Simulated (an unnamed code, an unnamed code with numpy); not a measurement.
# SnSe2: the band gap under zero-point and thermal motion, part 2 of 3

Wanted: the zero-point renormalisation and temperature dependence of the gap of SnSe2. The cell was relaxed beforehand at this level; its volume lies 0.7 % over that of the starting entry.

unnamed code; DFT PBEsol, scalar-relativistic, plane waves, PAW.

So far. Step 6 (The crystal at rest, 12 atoms): The run ends at a pressure of 0.07 GPa. Step 7 (Displaced supercell, sign 1): The run ends at a pressure of -0.14 GPa.

### 8. Displaced supercell, sign -1

The mirror configuration, which cancels the odd orders.

input.yaml

```yaml
crystal:
  lattice:
    - [7.6356232773, 1.0e-10, 0.0]
    - [-3.8178116387, 6.6126437318, 0.0]
    - [0.0, 0.0, 6.1563051943]
  atoms:
    - { symbol: Sn, position: [0.0038918157, 0.003971562, -0.0062265263] }
    - { symbol: Sn, position: [0.5051941872, -0.0002973247, 0.0120185004] }
    - { symbol: Sn, position: [-0.0049104799, 0.4953987234, 0.0087482035] }
    - { symbol: Sn, position: [0.5059209273, 0.506848646, -0.00861692] }
    - { symbol: Se, position: [0.1574316006, 0.331206613, 0.2565762991] }
    - { symbol: Se, position: [0.654933548, 0.3214234073, 0.25042068] }
    - { symbol: Se, position: [0.1712356959, 0.834952267, 0.2536754863] }
    - { symbol: Se, position: [0.6740442117, 0.829540911, 0.2578469322] }
    - { symbol: Se, position: [0.3294777685, 0.1609086359, 0.7446282369] }
    - { symbol: Se, position: [0.8273487886, 0.1633766649, 0.7419610183] }
    - { symbol: Se, position: [0.3360789555, 0.6739925583, 0.7432684197] }
    - { symbol: Se, position: [0.8342723456, 0.6756975241, 0.7427190273] }
kpoints:
  mp_grid: { grid: [3, 3, 3] }
hamiltonian:
  xc: pbesol
scf:
  occupations: { method: gaussian, width: 0.01 }
  n_extra_bands: 8
output:
  stress: true
  eigenvalues: true
  eigenstates:
    kpoints:
      - [0.676848914, 0.161552431, 0.99998436]
      - [0.838401346, 0.838447569, 0.99998436]
      - [0.838401346, 0.323151086, 1.564e-05]
      - [0.097087192, 0.902912808, 0.656717505]
      - [1.0, 0.097087192, 0.656717505]
      - [0.097087192, 0.0, 0.343282495]
```

Run with:

```
$ dft run input.yaml --threads 16 --pin off --max-ram 61440MiB --backend cuda --events-out ev --progress --plain --runs-dir out
```

Run time: 1.7 s. Hardware: 1 × NVIDIA GB200 with 16 threads of Arm Neoverse V2, shared host; peak memory 1.2 GiB; 4.7 s of CPU time.

Numbers from this step:

- free energy: -67196.6531 eV
- pressure: 0.7016 GPa
- energy per atom: -5599.7211 eV

From the run's Fermi level; bands 1 to 92 are filled. Levels at the listed points:

```
    k1      k2      k3  band 90 (eV)  band 91 (eV)  band 92 (eV)  band 93 (eV)  band 94 (eV)  band 95 (eV)
0.6768  0.1616       1       -0.6609       -0.6305       -0.1705         1.098         1.119          1.33
0.8384  0.8384       1       -0.6577        -0.626       -0.1664         1.109         1.202          1.28
0.8384  0.3232       0       -0.6519       -0.6175       -0.1691          1.08         1.196         1.298
0.0971  0.9029  0.6567       -0.7388       -0.5885       -0.3091        0.2571        0.5812        0.6045
     1  0.0971  0.6567       -0.7272        -0.579        -0.308         0.354        0.4453        0.6814
0.0971       0  0.3433       -0.7156       -0.5968       -0.3062        0.2638        0.5762        0.6171
```

The run ends at a pressure of 0.70 GPa.

### 9. The gap's renormalisation, supercell 2×2×1, supercell k mesh 3×3×3

Each thermal configuration displaces all atoms of the supercell along all modes at once, with r.m.s. amplitudes and random signs, and is paired with its mirror image. A pair's edges are averaged and taken against the cell at rest. The pairs give the spread. Only the first pair of displaced runs is shown.

This step: DFT PBEsol, scalar-relativistic, plane waves, PAW (unnamed code with numpy post-processing).

This step gave:

```
gap at rest                : 0.4627 eV
modes left out             : 0
atoms                      : 12
zero point renormalisation : -21.6 meV
Fröhlich term left out     : -29.6 meV at 0 K: isotropic Froehlich term of the waves longer than the supercell, not in the shifts above
```

Fixed cell; edges from the mean electrostatic potential; means over the degenerate sets; no Froehlich term for waves longer than the supercell; rows above 0 K are left out, by a rule for cells under 30 atoms. Renormalisation, by row:

```
T (K)  pairs of lines  gap shift (meV)  standard error (meV)  valence edge (meV)  conduction edge (meV)  potential energy (meV/atom)  harmonic value (meV/atom)  pressure change (GPa)
    0               6            -21.6                   5.3                 9.3                  -12.3                        11.73                       11.8                   0.19
```

### 10. Phonons, q mesh 3×3×2

This step: DFT PBEsol, scalar-relativistic, plane waves, PAW (unnamed code).

System of this step: SnSe2. The structure is trigonal, space group P-3m1 (No. 164). Conventional cell: a = 3.818 Å, b = 3.818 Å, c = 6.156 Å, α = 90.00°, β = 90.00°, γ = 120.00°. Sn has 6 Se at 2.72 Å nearest. Se has 3 Sn at 2.72 Å nearest. Farther neighbours and most contacts between anions are not listed.

input.yaml

```yaml
crystal:
  lattice:
    - [3.8178116387, 0.0, 0.0]
    - [-1.9089058194, 3.3063218659, 0.0]
    - [0.0, 0.0, 6.1563051943]
  atoms:
    - { symbol: Sn, position: [0.0, 0.0, 0.0] }
    - { symbol: Se, position: [0.3333333333, 0.6666666667, 0.2577212256] }
    - { symbol: Se, position: [0.6666666667, 0.3333333333, 0.7422787744] }
kpoints:
  mp_grid: { grid: [12, 12, 6] }
hamiltonian:
  xc: pbesol
scf:
  occupations: { method: fixed }
output:
  eigenvalues: true
phonons:
  method: dfpt
  qmesh: [3, 3, 2]
  temperatures: { t_max: 1000, t_step: 50 }
  qpath:
    path:
      - [[0.0, 0.0, 0.0], [0.5, 0.0, 0.0], [0.33333333, 0.33333333, 0.0], [0.0, 0.0, 0.0], [0.0, 0.0, 0.5], [0.5, 0.0, 0.5], [0.33333333, 0.33333333, 0.5], [0.0, 0.0, 0.5]]
      - [[0.5, 0.0, 0.5], [0.5, 0.0, 0.0]]
      - [[0.33333333, 0.33333333, 0.0], [0.33333333, 0.33333333, 0.5]]
    npoints: 10
```

Elapsed: 27 s, on 1 × NVIDIA GB200 with 16 threads; peak memory 5.7 GiB; 2.7 min of CPU time.

LO-TO term included. The phonon branches at the labelled points (cm⁻¹):

```
    point  branch 1  branch 2  branch 3  branch 4  branch 5  branch 6  branch 7  branch 8  branch 9
        Γ         0         0         0       119       119       144       180       201       244
  halfway        27        53        92       110       149       150       168       193       216
        M        58        66       102       116       145       158       170       171       216
  halfway        52        85       115       122       141       157       167       177       204
        K        51       108       108       145       145       152       154       188       188
  halfway        29        65        97       124       131       160       166       198       204
        Γ         0         0         0       119       119       144       180       201       244
  halfway        14        14        18       113       113       148       148       180       251
        A        21        21        26       108       108       150       150       181       251
  halfway        26        52        92       112       149       151       165       188       212
        L        53        70       114       117       141       152       170       171       214
  halfway        53        91       113       128       132       156       166       178       204
        H        55       110       110       136       136       152       158       190       190
  halfway        31        66        96       120       137       160       163       197       198
        A        21        21        26       108       108       150       150       181       251
jump to L        53        70       114       117       141       152       170       171       214
  halfway        56        68       109       115       143       156       169       172       215
        M        58        66       102       116       145       158       170       171       216
jump to K        51       108       108       145       145       152       154       188       188
  halfway        53       109       109       140       140       151       156       189       189
        H        55       110       110       136       136       152       158       190       190
```

The highest branch reaches 252 cm⁻¹ on this path, at Γ. A branch goes imaginary (drawn negative), down to -12.8 cm⁻¹ between K and Γ, between computed points or near Γ, where interpolation can make such dips.

### 11. The crystal at rest, 54 atoms

System of this step: SnSe2. The cell holds 54 atoms: 18 Sn and 36 Se. Its edges and angles: a = 11.453 Å, b = 11.453 Å, c = 12.313 Å, α = 90.0°, β = 90.0°, γ = 120.0°. It derives from SnSe2, repeated 3×3×2.

input.yaml

```yaml
crystal:
  lattice:
    - [11.453434916, 1.0e-10, 0.0]
    - [-5.7267174581, 9.9189655978, 0.0]
    - [0.0, 0.0, 12.3126103886]
  atoms:
    - { symbol: Sn, position: [0.0, 0.0, 0.0] }
    - { symbol: Sn, position: [0.3333333333, 0.0, 0.0] }
    - { symbol: Sn, position: [0.6666666667, 0.0, 0.0] }
    - { symbol: Sn, position: [0.0, 0.3333333333, 0.0] }
    - { symbol: Sn, position: [0.3333333333, 0.3333333333, 0.0] }
    - { symbol: Sn, position: [0.6666666667, 0.3333333333, 0.0] }
    - { symbol: Sn, position: [0.0, 0.6666666667, 0.0] }
    - { symbol: Sn, position: [0.3333333333, 0.6666666667, 0.0] }
    - { symbol: Sn, position: [0.6666666667, 0.6666666667, 0.0] }
    - { symbol: Sn, position: [0.0, 0.0, 0.5] }
    - { symbol: Sn, position: [0.3333333333, 0.0, 0.5] }
    - { symbol: Sn, position: [0.6666666667, 0.0, 0.5] }
    - { symbol: Sn, position: [0.0, 0.3333333333, 0.5] }
    - { symbol: Sn, position: [0.3333333333, 0.3333333333, 0.5] }
    - { symbol: Sn, position: [0.6666666667, 0.3333333333, 0.5] }
    - { symbol: Sn, position: [0.0, 0.6666666667, 0.5] }
    - { symbol: Sn, position: [0.3333333333, 0.6666666667, 0.5] }
    - { symbol: Sn, position: [0.6666666667, 0.6666666667, 0.5] }
    - { symbol: Se, position: [0.1111111111, 0.2222222222, 0.1288606128] }
    - { symbol: Se, position: [0.4444444444, 0.2222222222, 0.1288606128] }
    - { symbol: Se, position: [0.7777777778, 0.2222222222, 0.1288606128] }
    - { symbol: Se, position: [0.1111111111, 0.5555555556, 0.1288606128] }
    - { symbol: Se, position: [0.4444444444, 0.5555555556, 0.1288606128] }
    - { symbol: Se, position: [0.7777777778, 0.5555555556, 0.1288606128] }
    - { symbol: Se, position: [0.1111111111, 0.8888888889, 0.1288606128] }
    - { symbol: Se, position: [0.4444444444, 0.8888888889, 0.1288606128] }
    - { symbol: Se, position: [0.7777777778, 0.8888888889, 0.1288606128] }
    - { symbol: Se, position: [0.1111111111, 0.2222222222, 0.6288606128] }
    - { symbol: Se, position: [0.4444444444, 0.2222222222, 0.6288606128] }
    - { symbol: Se, position: [0.7777777778, 0.2222222222, 0.6288606128] }
    - { symbol: Se, position: [0.1111111111, 0.5555555556, 0.6288606128] }
    - { symbol: Se, position: [0.4444444444, 0.5555555556, 0.6288606128] }
    - { symbol: Se, position: [0.7777777778, 0.5555555556, 0.6288606128] }
    - { symbol: Se, position: [0.1111111111, 0.8888888889, 0.6288606128] }
    - { symbol: Se, position: [0.4444444444, 0.8888888889, 0.6288606128] }
    - { symbol: Se, position: [0.7777777778, 0.8888888889, 0.6288606128] }
    - { symbol: Se, position: [0.2222222222, 0.1111111111, 0.3711393872] }
    - { symbol: Se, position: [0.5555555556, 0.1111111111, 0.3711393872] }
    - { symbol: Se, position: [0.8888888889, 0.1111111111, 0.3711393872] }
    - { symbol: Se, position: [0.2222222222, 0.4444444444, 0.3711393872] }
    - { symbol: Se, position: [0.5555555556, 0.4444444444, 0.3711393872] }
    - { symbol: Se, position: [0.8888888889, 0.4444444444, 0.3711393872] }
    - { symbol: Se, position: [0.2222222222, 0.7777777778, 0.3711393872] }
    - { symbol: Se, position: [0.5555555556, 0.7777777778, 0.3711393872] }
    - { symbol: Se, position: [0.8888888889, 0.7777777778, 0.3711393872] }
    - { symbol: Se, position: [0.2222222222, 0.1111111111, 0.8711393872] }
    - { symbol: Se, position: [0.5555555556, 0.1111111111, 0.8711393872] }
    - { symbol: Se, position: [0.8888888889, 0.1111111111, 0.8711393872] }
    - { symbol: Se, position: [0.2222222222, 0.4444444444, 0.8711393872] }
    - { symbol: Se, position: [0.5555555556, 0.4444444444, 0.8711393872] }
    - { symbol: Se, position: [0.8888888889, 0.4444444444, 0.8711393872] }
    - { symbol: Se, position: [0.2222222222, 0.7777777778, 0.8711393872] }
    - { symbol: Se, position: [0.5555555556, 0.7777777778, 0.8711393872] }
    - { symbol: Se, position: [0.8888888889, 0.7777777778, 0.8711393872] }
kpoints:
  mp_grid: { grid: [2, 2, 2] }
hamiltonian:
  xc: pbesol
scf:
  occupations: { method: gaussian, width: 0.01 }
  n_extra_bands: 13
output:
  stress: true
  eigenvalues: true
  eigenstates:
    kpoints:
      - [0.515273371, 0.242328647, 0.999968719]
      - [0.757602018, 0.757671353, 0.999968719]
      - [0.757602018, 0.484726629, 3.1281e-05]
      - [0.645630788, 0.354369212, 0.313435011]
      - [1.0, 0.645630788, 0.313435011]
      - [0.645630788, 0.0, 0.686564989]
```

Run time: 3.2 s. Hardware: 1 × NVIDIA GB200 with 16 threads; peak memory 1.6 GiB.

From the run's Fermi level; bands 1 to 414 are filled. Levels at the listed points:

```
    k1      k2      k3  band 412 (eV)  band 413 (eV)  band 414 (eV)  band 415 (eV)  band 416 (eV)  band 417 (eV)
0.5153  0.2423       1        -0.3422        -0.3422        -0.2683         0.6451         0.6453          0.973
0.7576  0.7577       1        -0.3422        -0.3422        -0.2683         0.6451         0.6453          0.973
0.7576  0.4847       0        -0.3422        -0.3422        -0.2683         0.6451         0.6453          0.973
0.6456  0.3544  0.3134         -0.494        -0.4838        -0.3222          0.197         0.6709          1.029
     1  0.6456  0.3134         -0.494        -0.4838        -0.3222          0.197         0.6709          1.029
0.6456       0  0.6866         -0.494        -0.4838        -0.3222          0.197         0.6709          1.029
```

The run ends at a pressure of 0.04 GPa.

### 12. The gap's renormalisation, supercell 3×3×2, supercell k mesh 2×2×2

This step: DFT PBEsol, scalar-relativistic, plane waves, PAW (unnamed code with numpy post-processing).

### 13. Phonons, q mesh 4×4×2

This step: DFT PBEsol, scalar-relativistic, plane waves, PAW (unnamed code).

System of this step: SnSe2. Symmetry: P-3m1, No. 164, trigonal system. Conventional cell: a = 3.818 Å, b = 3.818 Å, c = 6.156 Å, α = 90.00°, β = 90.00°, γ = 120.00°. Nearest to Sn lie 6 Se at 2.72 Å. Se has 3 Sn at 2.72 Å nearest. Farther neighbours and most contacts between anions are not listed.

input.yaml

```yaml
crystal:
  lattice:
    - [3.8178116387, 0.0, 0.0]
    - [-1.9089058194, 3.3063218659, 0.0]
    - [0.0, 0.0, 6.1563051943]
  atoms:
    - { symbol: Sn, position: [0.0, 0.0, 0.0] }
    - { symbol: Se, position: [0.3333333333, 0.6666666667, 0.2577212256] }
    - { symbol: Se, position: [0.6666666667, 0.3333333333, 0.7422787744] }
kpoints:
  mp_grid: { grid: [12, 12, 6] }
hamiltonian:
  xc: pbesol
scf:
  occupations: { method: fixed }
output:
  eigenvalues: true
phonons:
  method: dfpt
  qmesh: [4, 4, 2]
  temperatures: { t_max: 1000, t_step: 50 }
  qpath:
    path:
      - [[0.0, 0.0, 0.0], [0.5, 0.0, 0.0], [0.33333333, 0.33333333, 0.0], [0.0, 0.0, 0.0], [0.0, 0.0, 0.5], [0.5, 0.0, 0.5], [0.33333333, 0.33333333, 0.5], [0.0, 0.0, 0.5]]
      - [[0.5, 0.0, 0.5], [0.5, 0.0, 0.0]]
      - [[0.33333333, 0.33333333, 0.0], [0.33333333, 0.33333333, 0.5]]
    npoints: 10
```

Elapsed: 21 s, on 1 × NVIDIA GB200 with 16 threads; peak memory 5.7 GiB; 2.8 min of CPU time.

LO-TO term included. Phonon branches along the path, in cm⁻¹:

```
    point  branch 1  branch 2  branch 3  branch 4  branch 5  branch 6  branch 7  branch 8  branch 9
        Γ         0         0         0       119       119       144       180       201       244
  halfway        33        52        91       110       150       152       167       188       215
        M        55        70       100       122       146       157       169       171       217
  halfway        53        88       116       123       142       156       167       178       202
        K        56       106       106       147       147       149       155       187       187
  halfway        34        69        94       129       130       162       165       193       202
        Γ         0         0         0       119       119       144       180       201       244
  halfway        14        14        18       113       113       148       148       180       251
        A        21        21        26       108       108       150       150       181       251
  halfway        30        54        90       113       150       150       162       186       210
        L        53        67       115       124       141       152       170       171       215
  halfway        54        89       117       131       133       155       167       179       203
        H        60       111       111       137       137       153       157       189       189
  halfway        31        72        92       124       136       160       162       194       197
        A        21        21        26       108       108       150       150       181       251
jump to L        53        67       115       124       141       152       170       171       215
  halfway        54        68       108       122       143       155       169       172       216
        M        55        70       100       122       146       157       169       171       217
jump to K        56       106       106       147       147       149       155       187       187
  halfway        58       108       108       142       142       150       156       188       188
        H        60       111       111       137       137       153       157       189       189
```

On this path the spectrum ends at 252 cm⁻¹ (at Γ). No branch goes imaginary on this path.

### 14. Reference at rest, 96 atoms

System of this step: SnSe2. The cell holds 96 atoms: 32 Sn and 64 Se. Cell: a = 15.271 Å, b = 15.271 Å, c = 12.313 Å, α = 90.0°, β = 90.0°, γ = 120.0°. It derives from SnSe2, repeated 4×4×2.

input.yaml

```yaml
crystal:
  lattice:
    - [15.2712465546, 1.0e-10, 0.0]
    - [-7.6356232774, 13.2252874637, 0.0]
    - [0.0, 0.0, 12.3126103886]
  atoms:
    - { symbol: Sn, position: [0.0, 0.0, 0.0] }
    - { symbol: Sn, position: [0.25, 0.0, 0.0] }
    - { symbol: Sn, position: [0.5, 0.0, 0.0] }
    - { symbol: Sn, position: [0.75, 0.0, 0.0] }
    - { symbol: Sn, position: [0.0, 0.25, 0.0] }
    - { symbol: Sn, position: [0.25, 0.25, 0.0] }
    - { symbol: Sn, position: [0.5, 0.25, 0.0] }
    - { symbol: Sn, position: [0.75, 0.25, 0.0] }
    - { symbol: Sn, position: [0.0, 0.5, 0.0] }
    - { symbol: Sn, position: [0.25, 0.5, 0.0] }
    - { symbol: Sn, position: [0.5, 0.5, 0.0] }
    - { symbol: Sn, position: [0.75, 0.5, 0.0] }
    - { symbol: Sn, position: [0.0, 0.75, 0.0] }
    - { symbol: Sn, position: [0.25, 0.75, 0.0] }
    - { symbol: Sn, position: [0.5, 0.75, 0.0] }
    - { symbol: Sn, position: [0.75, 0.75, 0.0] }
    - { symbol: Sn, position: [0.0, 0.0, 0.5] }
    - { symbol: Sn, position: [0.25, 0.0, 0.5] }
    - { symbol: Sn, position: [0.5, 0.0, 0.5] }
    - { symbol: Sn, position: [0.75, 0.0, 0.5] }
    - { symbol: Sn, position: [0.0, 0.25, 0.5] }
    - { symbol: Sn, position: [0.25, 0.25, 0.5] }
    - { symbol: Sn, position: [0.5, 0.25, 0.5] }
    - { symbol: Sn, position: [0.75, 0.25, 0.5] }
    - { symbol: Sn, position: [0.0, 0.5, 0.5] }
    - { symbol: Sn, position: [0.25, 0.5, 0.5] }
    - { symbol: Sn, position: [0.5, 0.5, 0.5] }
    - { symbol: Sn, position: [0.75, 0.5, 0.5] }
    - { symbol: Sn, position: [0.0, 0.75, 0.5] }
    - { symbol: Sn, position: [0.25, 0.75, 0.5] }
[... 60 atom lines left out ...]
    - { symbol: Se, position: [0.6666666667, 0.5833333333, 0.8711393872] }
    - { symbol: Se, position: [0.9166666667, 0.5833333333, 0.8711393872] }
    - { symbol: Se, position: [0.1666666667, 0.8333333333, 0.8711393872] }
    - { symbol: Se, position: [0.4166666667, 0.8333333333, 0.8711393872] }
    - { symbol: Se, position: [0.6666666667, 0.8333333333, 0.8711393872] }
    - { symbol: Se, position: [0.9166666667, 0.8333333333, 0.8711393872] }
kpoints:
  mp_grid: { grid: [2, 2, 2] }
hamiltonian:
  xc: pbesol
scf:
  occupations: { method: gaussian, width: 0.01 }
  n_extra_bands: 24
output:
  stress: true
  eigenvalues: true
  eigenstates:
    kpoints:
      - [0.353697828, 0.323104863, 0.999968719]
      - [0.676802691, 0.676895137, 0.999968719]
      - [0.676802691, 0.646302172, 3.1281e-05]
      - [0.194174384, 0.805825616, 0.313435011]
      - [1.0, 0.194174384, 0.313435011]
      - [0.194174384, 0.0, 0.686564989]
```

Run time: 6.7 s. Hardware: 1 × NVIDIA GB200 with 16 threads; peak memory 2 GiB.

The run ends at a pressure of 0.00 GPa.

(Continued in part 3 of 3.)

[Launcher and loader lines and one remark on files are left out of these logs.]

[Logs are printed without paths, hosts, clocks, repeated set-up lines and the standing remarks that a program may print on its own settings, such as how far it seeks lower states.]

[Hosts, paths, dates, database ids (printed as entryN), source tags and the programs' standing remarks are cut or masked in the printed files.]
